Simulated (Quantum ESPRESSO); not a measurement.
# The (100) face of wurtzite AlN (24-atom slab): surface electronic structure, part 3 of 5

Wanted: the bands by layer, the work function or ionisation potential, and valence spectra of the (100) face of wurtzite AlN (24-atom slab).

Quantum ESPRESSO 7.5; DFT, PBEsol, plane waves, ultrasoft GBRV pseudopotentials, scalar-relativistic.

So far, gap on the k-mesh (eV): step 2 (relaxing the atoms) 2.79.

### 5. Projected DOS and spectra

projwfc.x splits the states by atom and shell, which the spectra need, since each shell has its own cross section.

The input, projwfc.in:

```
&projwfc
  prefix = 'pes'
  outdir = './tmp'
  filpdos = 'pes'
  ngauss = 0
  degauss = 0.00882
  DeltaE = 0.05
  Emin = -26.72
  Emax = 15.28
/
```

Run with:

```
OMP_NUM_THREADS=1 mpirun -n 4 projwfc.x -in projwfc.in > projwfc.out
```

Output:

```text
[banner, memory and clock lines left out]
Program PROJWFC v.7.5 starts

          URL

     ./tmp/pes.save/

     IMPORTANT: XC functional enforced from input :
     Exchange-correlation= PBESOL
                           (   1   4  10   8   0   0   0)
     Any further DFT definition will be discarded
     Please, verify this is what you really want

     negative rho (up, down):  4.882E-04 0.000E+00

     Gaussian broadening (read from input): ngauss,degauss=   0    0.008820

     Calling projwave ....
     one sub-group per band group will be used

     linear algebra parallelized on   4 procs

  Problem Sizes
  natomwfc =           96
  nx       =           48
  nbnd     =           66
  nkstot   =           20
  npwx     =         3164
  nkb      =          204

     Atomic states used for projection
     (read from pseudopotential files):

     state #   1: atom   1 (Al ), wfc  1 (l=0 m= 1)
     state #   2: atom   1 (Al ), wfc  2 (l=1 m= 1)
     state #   3: atom   1 (Al ), wfc  2 (l=1 m= 2)
     state #   4: atom   1 (Al ), wfc  2 (l=1 m= 3)
     state #   5: atom   2 (N  ), wfc  1 (l=0 m= 1)
     state #   6: atom   2 (N  ), wfc  2 (l=1 m= 1)
     state #   7: atom   2 (N  ), wfc  2 (l=1 m= 2)
     state #   8: atom   2 (N  ), wfc  2 (l=1 m= 3)
     state #   9: atom   3 (Al ), wfc  1 (l=0 m= 1)
     state #  10: atom   3 (Al ), wfc  2 (l=1 m= 1)
     state #  11: atom   3 (Al ), wfc  2 (l=1 m= 2)
     state #  12: atom   3 (Al ), wfc  2 (l=1 m= 3)
     state #  13: atom   4 (N  ), wfc  1 (l=0 m= 1)
     state #  14: atom   4 (N  ), wfc  2 (l=1 m= 1)
     state #  15: atom   4 (N  ), wfc  2 (l=1 m= 2)
     state #  16: atom   4 (N  ), wfc  2 (l=1 m= 3)
     state #  17: atom   5 (Al ), wfc  1 (l=0 m= 1)
     state #  18: atom   5 (Al ), wfc  2 (l=1 m= 1)
     state #  19: atom   5 (Al ), wfc  2 (l=1 m= 2)
     state #  20: atom   5 (Al ), wfc  2 (l=1 m= 3)
     state #  21: atom   6 (N  ), wfc  1 (l=0 m= 1)
     state #  22: atom   6 (N  ), wfc  2 (l=1 m= 1)
     state #  23: atom   6 (N  ), wfc  2 (l=1 m= 2)
     state #  24: atom   6 (N  ), wfc  2 (l=1 m= 3)
     state #  25: atom   7 (Al ), wfc  1 (l=0 m= 1)
     state #  26: atom   7 (Al ), wfc  2 (l=1 m= 1)
     state #  27: atom   7 (Al ), wfc  2 (l=1 m= 2)
     state #  28: atom   7 (Al ), wfc  2 (l=1 m= 3)
     state #  29: atom   8 (N  ), wfc  1 (l=0 m= 1)
     state #  30: atom   8 (N  ), wfc  2 (l=1 m= 1)
     state #  31: atom   8 (N  ), wfc  2 (l=1 m= 2)
     state #  32: atom   8 (N  ), wfc  2 (l=1 m= 3)
[...]
state #  81: atom  21 (Al ), wfc  1 (l=0 m= 1)
     state #  82: atom  21 (Al ), wfc  2 (l=1 m= 1)
     state #  83: atom  21 (Al ), wfc  2 (l=1 m= 2)
     state #  84: atom  21 (Al ), wfc  2 (l=1 m= 3)
     state #  85: atom  22 (N  ), wfc  1 (l=0 m= 1)
     state #  86: atom  22 (N  ), wfc  2 (l=1 m= 1)
     state #  87: atom  22 (N  ), wfc  2 (l=1 m= 2)
     state #  88: atom  22 (N  ), wfc  2 (l=1 m= 3)
     state #  89: atom  23 (Al ), wfc  1 (l=0 m= 1)
     state #  90: atom  23 (Al ), wfc  2 (l=1 m= 1)
     state #  91: atom  23 (Al ), wfc  2 (l=1 m= 2)
     state #  92: atom  23 (Al ), wfc  2 (l=1 m= 3)
     state #  93: atom  24 (N  ), wfc  1 (l=0 m= 1)
     state #  94: atom  24 (N  ), wfc  2 (l=1 m= 1)
     state #  95: atom  24 (N  ), wfc  2 (l=1 m= 2)
     state #  96: atom  24 (N  ), wfc  2 (l=1 m= 3)

 k =   0.0000000000  0.0000000000  0.0000000000
==== e(   1) =   -13.48872 eV ====
     psi = 0.068*[#  45]+0.068*[#  49]+0.060*[#  37]+0.060*[#  61]+0.059*[#  41]
          +0.059*[#  53]+0.057*[#  33]+0.057*[#  57]+0.057*[#  29]+0.057*[#  69]
          +0.040*[#  25]+0.040*[#  65]+0.040*[#  17]+0.040*[#  77]+0.032*[#  21]
          +0.032*[#  73]+0.032*[#  13]+0.032*[#  85]+0.015*[#   1]+0.015*[#  89]
          +0.015*[#   9]+0.015*[#  81]+0.007*[#   2]+0.007*[#  90]+0.005*[#   5]
          +0.005*[#  10]+0.005*[#  82]+0.005*[#  93]+0.002*[#  18]+0.002*[#  78]
          +0.002*[#  26]+0.002*[#  66]
    |psi|^2 = 0.996
==== e(   2) =   -13.30510 eV ====
     psi = 0.088*[#  13]+0.088*[#  85]+0.071*[#  29]+0.071*[#  69]+0.056*[#  17]
          +0.056*[#  77]+0.053*[#  21]+0.053*[#  73]+0.038*[#  25]+0.038*[#  65]
          +0.036*[#   1]+0.036*[#  89]+0.031*[#   9]+0.031*[#  81]+0.021*[#  42]
          +0.021*[#  54]+0.020*[#  37]+0.020*[#  61]+0.016*[#  34]+0.016*[#  58]
          +0.016*[#  33]+0.016*[#  57]+0.014*[#   5]+0.014*[#  93]+0.013*[#   2]
          +0.013*[#  90]+0.006*[#  45]+0.006*[#  49]+0.005*[#  10]+0.005*[#  82]
          +0.004*[#  41]+0.004*[#  53]+0.003*[#  26]+0.003*[#  66]
    |psi|^2 = 0.996
==== e(   3) =   -12.97747 eV ====
     psi = 0.122*[#  13]+0.122*[#  85]+0.062*[#  45]+0.062*[#  49]+0.042*[#   1]
          +0.042*[#  89]+0.033*[#  26]+0.033*[#  66]+0.031*[#  41]+0.031*[#  53]
          +0.031*[#  37]+0.031*[#  61]+0.028*[#   9]+0.028*[#  81]+0.028*[#  34]
          +0.028*[#  58]+0.025*[#  18]+0.025*[#  78]+0.020*[#   5]+0.020*[#  93]
          +0.018*[#  21]+0.018*[#  73]+0.016*[#  17]+0.016*[#  77]+0.016*[#  33]
          +0.016*[#  57]+0.009*[#   2]+0.009*[#  90]+0.005*[#  29]+0.005*[#  69]
          +0.004*[#  42]+0.004*[#  54]+0.002*[#  30]+0.002*[#  70]+0.001*[#  12]
          +0.001*[#  25]+0.001*[#  65]+0.001*[#  84]
    |psi|^2 = 0.996
==== e(   4) =   -12.53433 eV ====
     psi = 0.122*[#  13]+0.122*[#  85]+0.067*[#  37]+0.067*[#  61]+0.052*[#  18]
[...]
+0.001*[#   4]+0.001*[#  92]
    |psi|^2 = 0.996
==== e(   5) =   -12.03261 eV ====
     psi = 0.107*[#  29]+0.107*[#  69]+0.092*[#  13]+0.092*[#  85]+0.046*[#  21]
[...]
+0.001*[#  74]+0.001*[#  86]+0.001*[#   4]+0.001*[#  92]
    |psi|^2 = 0.996
==== e(   6) =   -11.61793 eV ====
     psi = 0.083*[#  37]+0.083*[#  61]+0.076*[#  45]+0.076*[#  49]+0.062*[#  29]
[...]
+0.001*[#  30]+0.001*[#  70]
    |psi|^2 = 0.997
==== e(   7) =   -11.26911 eV ====
     psi = 0.122*[#  45]+0.122*[#  49]+0.110*[#  37]+0.110*[#  61]+0.061*[#  29]
[...]
|psi|^2 = 0.997
==== e(   8) =   -11.11029 eV ====
     psi = 0.124*[#  21]+0.124*[#  73]+0.120*[#  29]+0.120*[#  69]+0.058*[#  37]
[...]
+0.002*[#  41]+0.002*[#  53]+0.001*[#  26]+0.001*[#  66]
    |psi|^2 = 0.997
==== e(   9) =   -10.91182 eV ====
     psi = 0.119*[#  21]+0.119*[#  73]+0.097*[#  45]+0.097*[#  49]+0.063*[#  29]
[...]
+0.002*[#  10]+0.002*[#  82]+0.001*[#   6]+0.001*[#  94]
    |psi|^2 = 0.997
==== e(  10) =   -10.77434 eV ====
     psi = 0.170*[#  37]+0.170*[#  61]+0.104*[#  45]+0.104*[#  49]+0.057*[#  21]
[...]
+0.001*[#  41]+0.001*[#  53]
[...]
==== e(  14) =    -4.10999 eV ====
     psi = 0.082*[#  32]+0.082*[#  72]+0.082*[#  24]+0.082*[#  76]+0.068*[#  16]
[...]
+0.002*[#  53]+0.002*[#  58]+0.001*[#   5]+0.001*[#  93]
    |psi|^2 = 0.996
==== e(  15) =    -3.72674 eV ====
     psi = 0.084*[#  46]+0.084*[#  50]+0.078*[#  30]+0.078*[#  70]+0.061*[#  38]
[...]
+0.001*[#   4]+0.001*[#  92]+0.001*[#  40]+0.001*[#  64]
    |psi|^2 = 0.994
==== e(  16) =    -3.68594 eV ====
     psi = 0.102*[#  16]+0.102*[#  88]+0.074*[#  48]+0.074*[#  52]+0.042*[#  24]
[...]
|psi|^2 = 0.996
[...]
+0.001*[#  56]
[...]
+0.001*[#  10]+0.001*[#  82]
[...]
+0.002*[#  49]+0.002*[#  92]
[...]
+0.002*[#  80]+0.001*[#  13]+0.001*[#  85]
[...]
+0.001*[#  50]+0.002*[#  58]+0.001*[#  42]+0.001*[#  54]
[...]
+0.002*[#  61]+0.001*[#   1]+0.001*[#  89]
[...]
+0.002*[#  41]+0.002*[#  53]+0.002*[#  85]+0.002*[#  93]
[...]
+0.001*[#  88]+0.001*[#  96]
[...]
+0.013*[#  43]+0.013*[#  55]+0.011*[#  11]+0.011*[#  83]
[...]
+0.004*[#  35]+0.004*[#  59]+0.001*[#  43]+0.001*[#  55]
[...]
+0.007*[#  19]+0.007*[#  79]+0.003*[#  11]+0.003*[#  83]
[...]
+0.001*[#  41]+0.001*[#  53]
[...]
+0.001*[#  65]
[...]
+0.001*[#  35]+0.001*[#  59]
[...]
+0.001*[#   5]+0.001*[#  93]
[...]
+0.001*[#  77]+0.001*[#  82]+0.001*[#  90]
[...]
+0.002*[#  19]+0.002*[#  79]
[...]
+0.001*[#  20]+0.001*[#  80]
[...]
+0.001*[#  43]+0.001*[#  55]
[...]
+0.001*[#  35]+0.001*[#  59]
[...]
+0.001*[#  53]+0.001*[#  36]+0.001*[#  60]+0.001*[#  78]
[...]
+0.002*[#  59]+0.002*[#  43]+0.002*[#  55]
[...]
+0.001*[#  57]+0.001*[#  42]+0.001*[#  54]
[...]
+0.001*[#  46]+0.001*[#  50]+0.001*[#  68]+0.001*[#  70]
[...]
+0.002*[#  63]+0.001*[#   3]+0.001*[#  91]
[...]
+0.003*[#  67]+0.001*[#   3]+0.001*[#  91]
[...]
+0.001*[#  80]+0.001*[#  34]+0.001*[#  58]
[...]
+0.001*[#  66]
[...]
+0.003*[#   1]+0.003*[#  89]
[...]
+0.001*[#  78]+0.001*[#  36]+0.001*[#  60]
[...]
+0.002*[#  89]
[...]
+0.002*[#  64]
[...]
+0.001*[#  73]
[...]
+0.002*[#  22]+0.002*[#  74]+0.001*[#  41]+0.001*[#  53]
[...]
+0.001*[#  70]
[...]
+0.001*[#  58]+0.001*[#  78]+0.001*[#  10]
[...]
+0.001*[#  49]+0.001*[#  42]+0.001*[#  54]
[...]
+0.001*[#  92]
[...]
+0.001*[#  24]+0.001*[#  76]
[...]
k =   0.0000000000  0.1041625001  0.0000000000
[...]
+0.002*[#  66]+0.002*[#  78]+0.002*[#  92]+0.002*[#  26]
[...]
+0.001*[#  50]+0.001*[#  22]+0.001*[#  74]
[...]
+0.001*[#  66]
[...]
+0.002*[#  69]
[...]
+0.002*[#  93]+0.001*[#  37]+0.001*[#  61]
[...]
+0.001*[#  84]
[...]
+0.001*[#  93]
[...]
+0.004*[#  59]+0.003*[#  43]+0.003*[#  55]
[...]
+0.003*[#  63]+0.003*[#   3]+0.003*[#  91]
[...]
+0.003*[#  67]+0.002*[#   3]+0.002*[#  91]
[...]
+0.001*[#   5]+0.001*[#  93]
[...]
+0.001*[#  58]+0.001*[#  84]
[...]
+0.001*[#  32]+0.001*[#  72]+0.001*[#  82]
[...]
+0.001*[#  93]+0.001*[#  18]+0.001*[#  78]
[...]
+0.012*[#  77]+0.009*[#  12]+0.009*[#
[... cut ...]
]+0.003*[#   7]+0.003*[#  95]+0.003*[#   9]
[...]
+0.001*[#  31]+0.001*[#  71]
[...]
+0.002*[#  56]+0.002*[#  74]+0.002*[#  82]
[...]
+0.002*[#  46]+0.002*[#  50]+0.001*[#   7]+0.001*[#  95]
[...]
+0.003*[#  25]+0.003*[#  65]
[...]
+0.001*[#   8]+0.001*[#  90]+0.001*[#  96]
[...]
+0.001*[#  46]+0.001*[#  50]
[...]
+0.002*[#  53]+0.002*[#  54]+0.002*[#  48]+0.002*[#  52]
[...]
+0.003*[#  80]+0.003*[#  85]+0.001*[#  27]+0.001*[#  67]
[...]
+0.001*[#  31]+0.001*[#  71]+0.001*[#  48]+0.001*[#  52]
[...]
+0.003*[#  81]
[...]
+0.001*[#  32]+0.001*[#  72]+0.001*[#  87]
[...]
k =  -0.5000000000  0.2083250002  0.0000000000
[...]
+0.001*[#  47]+0.001*[#  51]
[...]
+0.001*[#  85]
[...]
+0.001*[#  85]
[...]
+0.001*[#  18]+0.001*[#  78]
[...]
+0.001*[#  78]
    |psi|^2 = 0.997
==== e(  11) =   -10.09663 eV ====
     psi = 0.341*[#   5]+0.341*[#  93]+0.091*[#  11]+0.091*[#  83]+0.035*[#   4]
[...]
+0.002*[#   8]+0.002*[#  96]+0.001*[#  15]+0.001*[#  87]
    |psi|^2 = 0.997
==== e(  12) =   -10.09662 eV ====
     psi = 0.341*[#   5]+0.341*[#  93]+0.091*[#  11]+0.091*[#  83]+0.035*[#   4]
[...]
+0.002*[#   8]+0.002*[#  96]+0.001*[#  15]+0.001*[#  87]
    |psi|^2 = 0.997
==== e(  13) =    -4.09842 eV ====
     psi = 0.086*[#  15]+0.086*[#  87]+0.084*[#  47]+0.084*[#  51]+0.041*[#  33]
[...]
+0.004*[#  28]+0.004*[#  68]+0.002*[#  37]+0.002*[#  61]
    |psi|^2 = 0.995
==== e(  14) =    -4.05163 eV ====
     psi = 0.098*[#  39]+0.098*[#  63]+0.084*[#  31]+0.084*[#  71]+0.050*[#  41]
[...]
+0.002*[#  12]+0.002*[#  84]+0.001*[#  45]+0.001*[#  49]
    |psi|^2 = 0.995
==== e(  15) =    -3.96499 eV ====
     psi = 0.198*[#  15]+0.198*[#  87]+0.065*[#   1]+0.065*[#  89]+0.034*[#  30]
[...]
|psi|^2 = 0.995
==== e(  16) =    -3.78420 eV ====
     psi = 0.183*[#  31]+0.183*[#  71]+0.079*[#  17]+0.079*[#  77]+0.050*[#  24]
[...]
+0.001*[#  21]+0.001*[#  73]
    |psi|^2 = 0.995
==== e(  17) =    -3.70687 eV ====
     psi = 0.181*[#  15]+0.181*[#  87]+0.065*[#   1]+0.065*[#  89]+0.054*[#  47]
[...]
+0.016*[#  75]+0.015*[#  34]+0.015*[#  58]+0.014*[#   4]+0.014*[#  92]
          +0.013*[#  32]+0.013*[#  72]+0.011*[#  33]+0.011*[#  57]+0.011*[#  40]
          +0.011*[#  64]+0.010*[#  11]+0.010*[#  83]+0.009*[#  19]+0.009*[#  79]
          +0.007*[#   2]+0.007*[#  90]+0.004*[#  29]+0.004*[#  69]+0.002*[#  28]
          +0.002*[#  68]+0.002*[#  36]+0.002*[#  60]+0.001*[#   5]+0.001*[#  93]

    |psi|^2 = 0.995
==== e(  18) =    -3.43912 eV ====
     psi = 0.111*[#  31]+0.111*[#  71]+0.093*[#  39]+0.093*[#  63]+0.061*[#  17]
          +0.061*[#  77]+0.042*[#  24]+0.042*[#  76]+0.041*[#  48]+0.041*[#  52]
          +0.041*[#  41]+0.041*[#  53]+0.030*[#  14]+0.030*[#  86]+0.011*[#  27]
          +0.011*[#  67]+0.010*[#  42]+0.010*[#  54]+0.010*[#  35]+0.010*[#  59]
          +0.007*[#  44]+0.007*[#  56]+0.007*[#  20]+0.0
```

Elapsed: 4.9 s, on 4 MPI ranks of Arm Neoverse N1, shared host.

Numbers from this step:

| Item | Value |
| --- | --- |
| zero of energy | valence-band maximum |
| gap from the DOS mesh | 2.79 eV |
| share of occupied states in no projected shell | 0.0078 of the occupied states in the window |

The DOS has structure finer than the step of the table below, so its rows give means over 1 eV, whole bins alone (the curve runs from -15.8 to 7.30 eV). Peaks (eV: height): total -12.9: 14.8, -2.5: 15.1, -1.2: 23.2, -0.1: 14.4; N 2p -5.2: 8.86, -1.2: 20.3, -0.1: 12.4; Al 3p 3.9: 4.71, 5.6: 5.59, 6.3: 5.32, 7.0: 4.53; N 2s -12.9: 10.5, -12.2: 6.30, 5.7: 1.98; Al 3s -13.9: 0.908, -5.2: 2.14, 5.6: 0.991, 7.1: 0.940.

DOS against E, zero at the valence-band maximum; means over each step; values in states/eV/cell:

```tsv
E (eV)	total	N 2p	Al 3p	N 2s	Al 3s
-15	2.75	0.0270	0.660	1.41	0.641
-14	7.33	0.0726	2.05	4.38	0.801
-13	10.4	0.0606	2.65	7.12	0.507
-12	3.52	0.0566	0.841	2.42	0.189
-11	0	0	0	0	0
-10	0	0	0	0	0
-9	0	0	0	0	0
-8	0	0	0	0	0
-7	0.00195	0.00112	5.0e-4	0	3.1e-4
-6	4.64	2.85	0.918	0.112	0.738
-5	12.1	7.73	1.97	0.535	1.75
-4	8.21	5.57	1.30	0.424	0.843
-3	11.1	8.20	1.83	0.277	0.652
-2	15.3	12.4	2.09	0.182	0.439
-1	16.0	14.1	1.41	0.0781	0.183
0	4.71	4.10	0.409	0.0824	0.0299
1	0	0	0	0	0
2	5.0e-5	0	1.1e-5	1.2e-5	2.0e-5
3	1.13	0.191	0.491	0.134	0.262
4	2.92	0.366	1.85	0.178	0.407
5	5.49	0.718	2.75	0.757	0.381
6	11.0	1.49	4.88	1.56	0.707
```

Sums over each group's atoms; a table of it gives point samples, which can step over narrow peaks. DOS of the group against E, zero at the valence-band maximum; 7 of 20 lines; values in states/eV:

```tsv
E (eV)	other layers: N 2p	middle: N 2p	other layers: Al 3p	layer 2: N 2p	layer 3: N 2p	layer 1: N 2p	other layers: N 2s
-14	0.0465	0.0133	1.18	0.00630	0.00568	0.00539	2.52
-12	0.0285	6.2e-5	0.432	0.00555	0.00148	0.0207	1.18
-10	0	0	0	0	0	0	0
-8	0	0	0	0	0	0	0
-6	1.37	0.498	0.445	0.233	0.139	0.0343	0.0432
-4	2.71	0.880	0.624	0.726	0.297	0.170	0.257
-2	7.63	2.42	1.29	0.804	1.02	0.793	0.0910
0	4.04	0.0414	0.442	0.150	0.581	3.06	0.0976
2	0	0	0	0	0	0	0
4	0.262	0.00624	1.40	0.0780	0.00549	0.109	0.138
6	0.788	0.274	2.72	0.0746	0.108	0.0830	0.883
```

This run's widths, added to any smearing of the DOS itself: Gaussian 0.35 eV, Lorentzian 0.1 eV plus 0.05 an eV of depth. Intensity against binding energy, zero at the valence-band maximum; values in % of the maximum within 13 eV:

```tsv
binding energy (eV)	21.2 eV	40.8 eV	1486.7 eV	5414.7 eV	9251.7 eV
-1	1.45	1.67	0.594	0.484	0.481
0	44.1	61.7	9.85	5.56	4.97
1	88.0	90.4	17.6	8.83	7.70
2	70.2	69.3	20.1	14.2	13.8
3	44.2	45.4	18.8	16.6	17.0
4	32.4	34.2	21.5	21.8	23.0
5	41.9	43.8	32.4	35.5	38.2
6	16.3	16.3	13.0	14.6	15.8
7	1.93	2.08	2.24	2.37	2.49
8	0.807	1.02	1.82	1.86	1.91
9	0.470	0.794	2.31	2.33	2.35
10	0.314	0.898	3.81	3.81	3.83
11	0.227	1.73	8.94	8.87	8.88
12	-	9.29	47.4	46.5	46.4
13	-	13.2	100	100	100
14	-	10.1	71.9	73.3	74.0
15	-	4.51	32.2	33.9	34.8
```

Maxima picked by a test of local sharpness, so broad peaks and shoulders can be missing; peaks within 0.45 eV of a curve's cut are left out. Valence peaks, by row:

```tsv
photon energy (eV)	binding energy (eV)	height (% of the maximum within 13 eV)	main shell	its share (%)
21.2	5.076	42.2	N 2p	98.33
21.2	1.226	100	N 2p	99.65
21.2	0.07563	48.08	N 2p	99.72
40.8	12.93	13.2	N 2s	87.28
40.8	5.026	43.81	N 2p	93.05
40.8	1.226	100	N 2p	98.5
40.8	0.07563	66.88	N 2p	98.3
1487	13.08	101	N 2s	92.51
1487	5.076	32.62	Al 3s	49.8
1487	2.576	21.19	N 2p	38.23
1487	1.376	22.07	N 2p	60.93
1487	0.07563	10.62	N 2p	57.09
5415	13.13	101.3	N 2s	90.93
5415	5.126	35.9	Al 3s	70.45
5415	2.676	17.33	Al 3s	54.69
5415	0.07563	5.946	N 2s	46.75
9252	13.13	101.5	N 2s	90.12
9252	5.126	38.67	Al 3s	75.2
9252	2.676	17.52	Al 3s	62.16
9252	0.07563	5.298	N 2s	51.84
```

The intensity has structure finer than the step of the table below, so its rows give means over 1 eV, whole bins alone (the curve runs from -15.8 to 1.40 eV). Peaks (eV: height): Al K-beta -13.3: 98.7, -5.2: 85.9, -2.0: 100.0; Al K-beta, E along x -13.2: 105, -5.2: 82.2, -2.3: 110; Al K-beta, E along y -13.2: 105, -5.0: 90.1, -1.5: 97.4; Al K-beta, E along z -13.4: 87.1, -5.2: 86.9, -2.4: 108; Al L2,3 -13.9: 39.7, -5.2: 99.9.

Shapes are the site's partial DOS without matrix elements, which overweights lines from ligand s bands. Table of intensity by emission energy less the core level's binding energy, zero at the valence-band maximum; means over each step; 7 of 9 lines; values in % of the unpolarised maximum:

```tsv
emission energy less the core level's binding energy (eV)	Al K-beta	Al K-beta, E along x	Al K-beta, E along y	Al K-beta, E along z	Al L2,3	N K	N K, E along x
-15	38.9	41.2	39.7	35.8	28.8	0.268	0.256
-14	79.8	86.2	80.4	72.7	38.8	0.459	0.434
-13	92.4	99.3	99.2	78.6	28.7	0.505	0.408
-12	48.9	57.9	53.0	35.7	12.4	0.447	0.338
-11	14.9	17.8	15.8	11.2	2.96	0.306	0.297
-10	7.06	7.90	7.44	5.85	1.51	0.368	0.379
-9	5.26	5.62	5.49	4.66	1.27	0.536	0.561
-8	5.76	5.89	6.02	5.39	1.61	0.926	0.979
-7	11.4	11.0	12.3	10.7	4.30	2.53	2.68
-6	48.0	47.0	49.6	47.3	45.3	18.8	21.0
-5	81.7	77.4	86.1	81.4	90.9	40.4	41.0
-4	72.2	67.7	76.0	73.0	53.7	36.0	37.9
-3	87.6	91.9	74.5	96.6	39.0	49.0	54.5
-2	99.0	106	87.3	104	27.9	75.4	80.0
-1	69.2	65.1	71.9	70.7	12.3	79.5	76.5
0	26.5	19.1	19.4	40.9	2.70	28.5	17.7
```

Sums over each group's atoms; left-over states aren't shared out by site. Site centres, by row:

```tsv
group	element	shell	occupied states	centre of occupied part (eV)	centre up to the window's top (eV)
layer 1	Al	3s	0.5883	-7.064	-1.633
layer 1	Al	3p	1.25	-6.605	0.2941
layer 1	N	2s	1.447	-11.37	-8.858
layer 1	N	2p	4.584	-1.56	-1.014
layer 2	Al	3s	0.556	-7.147	-4.831
layer 2	Al	3p	1.362	-6.723	-2.058
layer 2	N	2s	1.42	-13	-9.524
layer 2	N	2p	4.609	-3.273	-2.635
layer 3	Al	3s	0.5618	-7.496	-4.881
layer 3	Al	3p	1.373	-7.457	-1.919
layer 3	N	2s	1.422	-12.2	-9.112
layer 3	N	2p	4.598	-2.52	-2.083
middle	Al	3s	1.123	-7.374	-4.925
middle	Al	3p	2.723	-7.315	-1.892
middle	N	2s	2.819	-12.55	-9.313
middle	N	2p	9.211	-2.779	-2.303
other layers	Al	3s	3.957	-7.294	-4.2
other layers	Al	3p	9.435	-7.141	-1.475
other layers	N	2s	9.931	-12.4	-9.238
other layers	N	2p	32.2	-2.655	-2.138
```

(Continued in part 4 of 5.)

[Logs are printed without paths, hosts, clocks, repeated set-up lines and the standing remarks that a program may print on its own settings, such as how far it seeks lower states.]

[Hosts, paths, dates, database ids (printed as entryN), source tags and the programs' standing remarks are cut or masked in the printed files.]

[Maps of the electrostatic potential energy from the unnamed code leave out the sawtooth potential of an applied field or a dipole correction, so their vacuum need not be flat; work functions include it.]
